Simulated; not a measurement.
# MnS (Alabandite): which magnetic order is lowest, part 2 of 2

A self-consistent run ends on one state, which hangs on the start. Several orders of MnS (Alabandite) are therefore started and their energies compared.

Plane-wave spin-polarised DFT; first run at PBE with U = 4 eV on Mn d; each input names its own settings.

So far, largest site moment (μB): step 2 (run 1 (ferro +)) 4.51; step 3 (start 2: antiferro q=(0,1/2,1/2) +−) 4.49; step 4 (run 3 (antiferro q=(0,0,1/2) +−)) 4.43.

## 5. Order 4, typed as antiferro q=(0,1/2,1/2) +−

Level of this step: PBE with U = 4 eV on Mn d; plane-wave spin-polarised DFT, collinear, PAW, self-consistent single point; PAW set soft_1.

An open shell under U can end in several orbital states, so this order is run again from the occupation matrices of the lowest run so far.

input.yaml reads:

```yaml
crystal:
  lattice:
    - [0.0, 2.6118, 2.6118]
    - [5.2236, 0.0, 5.2236]
    - [5.2236, 2.6118, 2.6118]
  atoms:
    - { symbol: Mn, position: [0.0, 0.0, 0.0], spin: 4.5 }
    - { symbol: Mn, position: [0.0, 0.5, 0.0], spin: -4.5 }
    - { symbol: S, position: [0.5, 0.0, 0.5] }
    - { symbol: S, position: [0.5, 0.5, 0.5] }
magnetization:
  spin_polarized: true
kpoints:
  mp_grid: { grid: [8, 4, 8] }
hamiltonian:
  xc: pbe
  hubbard:
    occupation_matrices:
      a0_more:
        matrix:
          - [0.9906, 0.0002, 0.0002, 0.0, -0.0003]
          - [0.0002, 0.9971, 0.0, 0.0003, 0.0]
          - [0.0002, 0.0, 0.9971, -0.0003, 0.0]
          - [0.0, 0.0003, -0.0003, 0.9906, 0.0]
          - [-0.0003, 0.0, 0.0, 0.0, 0.9971]
      a0_less:
        matrix:
          - [0.1222, -0.0006, -0.0006, 0.0, 0.0011]
          - [-0.0006, 0.0252, 0.0, -0.001, 0.0]
          - [-0.0006, 0.0, 0.0252, 0.001, 0.0]
          - [0.0, -0.001, 0.001, 0.1222, 0.0]
          - [0.0011, 0.0, 0.0, 0.0, 0.0252]
    sites:
      - { site: 0, l: d, u_eff: 4.0, starting_ns: [{ spin: up, occupation_matrix: a0_more }, { spin: down, occupation_matrix: a0_less }] }
      - { site: 1, l: d, u_eff: 4.0, starting_ns: [{ spin: up, occupation_matrix: a0_less }, { spin: down, occupation_matrix: a0_more }] }
    projectors: ortho-atomic
  pseudopotentials: { kind: paw, paw: { folder: soft_1 } }
scf:
  occupations: { method: fermi_dirac, width: 0.05 }
  lower_state_search: "off"
checkpoint:
  write: ground.run
  compress: false
  write_wavefunctions: false
  write_every: 100000
```

Command:

```bash
$ dft run input.yaml --threads 4 --pin off --max-ram 8192MiB --backend cpu --events-out ev --progress --plain --runs-dir out
```

Numbers of over 12 decimals in the logs are rounded to 6 here.

Log:

```text
[...]
Crystal: 4 atoms, lattice volume = 71.266 Å³
Basis set: ecut = 420 eV, 1417 PW (Γ)
Bands: 31, of which v1, the nominal top of the filled ones, is band 21 counted from 1 (20 counted from 0)
Symmetry: 2 space group operations
k-points: 132 of 256
[...]
Starting moments: Σ|m| = 9 μB on 2 of 4 sites
[...]
Free energy (F): -9602.215525 eV
[...]
Internal energy: -9602.215522 eV  (E = F + TS)
E sigma→0 (E₀):  -9602.215523 eV
Entropy (-TS):   -0.000003 eV (-0.001 meV/atom)
Fermi energy:    10.441895 eV
[...]
--- Specified on-site occupations, and those of the state reported ---
  electrons in the specified blocks: 10.5850 specified, 10.5271 found
[...]
Occupation matrices written to <dir>
[key lines of the parts left out:]
SCF converged after 11 iterations
Magnetization: 0.0000 μB (21.0000 up, 21.0000 down)
```

Wall time 1.5 s (4 threads of AMD EPYC 9R45, shared host); peak memory 0.75 GiB; 5.5 s of CPU time.

The run ends antiferromagnetic, with moments up to 4.49 μB, 10.1 meV an atom below the first run in free energy.

It ends on the same state as the earlier run of this order.

## 6. Run 5 (ferro +)

An open shell under U can end in several orbital states, so this order is run again from the occupation matrices of the lowest run so far.

Edit input.yaml of step 5 so:

```diff
@@ -3,8 +3,6 @@
     - [0.0, 2.6118, 2.6118]
-    - [5.2236, 0.0, 5.2236]
-    - [5.2236, 2.6118, 2.6118]
+    - [2.6118, 0.0, 2.6118]
+    - [2.6118, 2.6118, 0.0]
   atoms:
     - { symbol: Mn, position: [0.0, 0.0, 0.0], spin: 4.5 }
-    - { symbol: Mn, position: [0.0, 0.5, 0.0], spin: -4.5 }
-    - { symbol: S, position: [0.5, 0.0, 0.5] }
     - { symbol: S, position: [0.5, 0.5, 0.5] }
@@ -13,3 +11,3 @@
 kpoints:
-  mp_grid: { grid: [8, 4, 8] }
+  mp_grid: { grid: [8, 8, 8] }
 hamiltonian:
@@ -34,3 +32,2 @@
       - { site: 0, l: d, u_eff: 4.0, starting_ns: [{ spin: up, occupation_matrix: a0_more }, { spin: down, occupation_matrix: a0_less }] }
-      - { site: 1, l: d, u_eff: 4.0, starting_ns: [{ spin: up, occupation_matrix: a0_less }, { spin: down, occupation_matrix: a0_more }] }
     projectors: ortho-atomic
```

Log:

```text
[...]
Crystal: 2 atoms, lattice volume = 35.633 Å³
Basis set: ecut = 420 eV, 725 PW (Γ)
Bands: 17, of which v1, the nominal top of the filled ones, is band 11 counted from 1 (10 counted from 0)
Symmetry: 4 space group operations
k-points: 150 of 512
[...]
Starting moments: Σ|m| = 4.5 μB on 1 of 2 sites
[...]
Free energy (F): -4801.087492 eV
[...]
Internal energy: -4801.087490 eV  (E = F + TS)
E sigma→0 (E₀):  -4801.087491 eV
Entropy (-TS):   -0.000002 eV (-0.001 meV/atom)
Fermi energy:    10.470263 eV
[...]
--- Specified on-site occupations, and those of the state reported ---
  electrons in the specified blocks: 5.2925 specified, 5.2576 found
[...]
Occupation matrices written to <dir>
[key lines of the parts left out:]
SCF converged after 10 iterations
Magnetization: 5.0000 μB (13.0000 up, 8.0000 down)
```

It took 1.1 s on 4 threads; peak memory 0.47 GiB; 3.9 s of CPU time.

The run ends ferromagnetic, with moments up to 4.51 μB.

It ends on the same state as the earlier run of this order.

## 7. Energies of the orders

Lowest of the starts tried; no proof of the ground state. Ranking, by row:

```
               typed order        final state  order kept  energy over the lowest (meV an atom)  energy (meV a magnetic atom)  largest moment (μB)  net moment (μB a cell)  atoms
  antiferro q=(0,0,1/2) +-  antiferromagnetic         yes                                     0                             0                4.426                       0      4
antiferro q=(0,1/2,1/2) +-  antiferromagnetic         yes                                 18.02                         36.04                4.486                       0      4
                   ferro +      ferromagnetic         yes                                 28.15                         56.31                4.509                       5      2
```

## 8. Check by the couplings

Couplings from a run on the lowest state (constrained moments), for some of the shells:

```
 pair  distance (Å)  mean J (meV)  range within the shell (meV)
Mn–Mn          3.69        -0.814                             0
Mn–Mn          5.22         -2.55                             0
Mn–Mn          6.40       -0.0980                         0.020
Mn–Mn          7.39        -0.235                         0.017
Mn–Mn          8.26       -0.0797                             0
Mn–Mn          9.05       -0.0207                             0
Mn–Mn          9.77        1.5e-4                             0
Mn–Mn         10.45        0.0207                             0
```

With E = −Σ J e·e over ordered pairs, summed pair by pair out to 11.08 Å, the orders cost (meV a magnetic atom):

```
               typed order  self-consistent  from the couplings
  antiferro q=(0,0,1/2) +-              0.0                 0.0
antiferro q=(0,1/2,1/2) +-             36.0                26.5
                   ferro +             56.3                45.4
```

## 9. What came out

```json
{
  "lowest state found": "antiferromagnetic (typed antiferro q=(0,0,1/2) +−)",
  "largest site moment in that state": "4.43 μB",
  "net moment a cell in that state": "0 μB",
  "next state": "antiferromagnetic, 36.0 meV a magnetic atom higher"
}
```

What this shows: Of the runs that finished, the antiferromagnetic state from the start «antiferro q=(0,0,1/2) +−» lies lowest, with moments up to 4.43 μB, 36 meV a magnetic atom below the next, another antiferromagnetic state. The moments on Mn change by no more than 2 % between the orders, so they keep their size. The couplings rank the orders as the self-consistent runs do; the largest miss is 10.9 meV, on an order at 56.3 meV.

To bear in mind: Only the starts of this study were tried; further patterns, canted and longer-period orders are not in the ranking. The cell is a database entry; whether it is the phase that this substance takes at low temperature was not checked, so the results belong to this structure alone. The program's own search for lower states was off in the run that this rests on. The orders may have ended in unlike orbital states under U, so the ranking may not be one of magnetic orders alone and the state may not be the lowest.

[Logs and program files are shortened in this print: banners, set-up blocks, solver, clock and traceback lines can be left out without a mark of their own.]

[Logs are printed without paths, hosts, clocks, repeated set-up lines and the standing remarks that a program may print on its own settings, such as how far it seeks lower states.]

[Hosts, paths, dates, database ids (printed as entryN), source tags and the programs' standing remarks are cut or masked in the printed files.]

[Where a cell is said to come from a database of computed structures, the database is the Materials Project.]
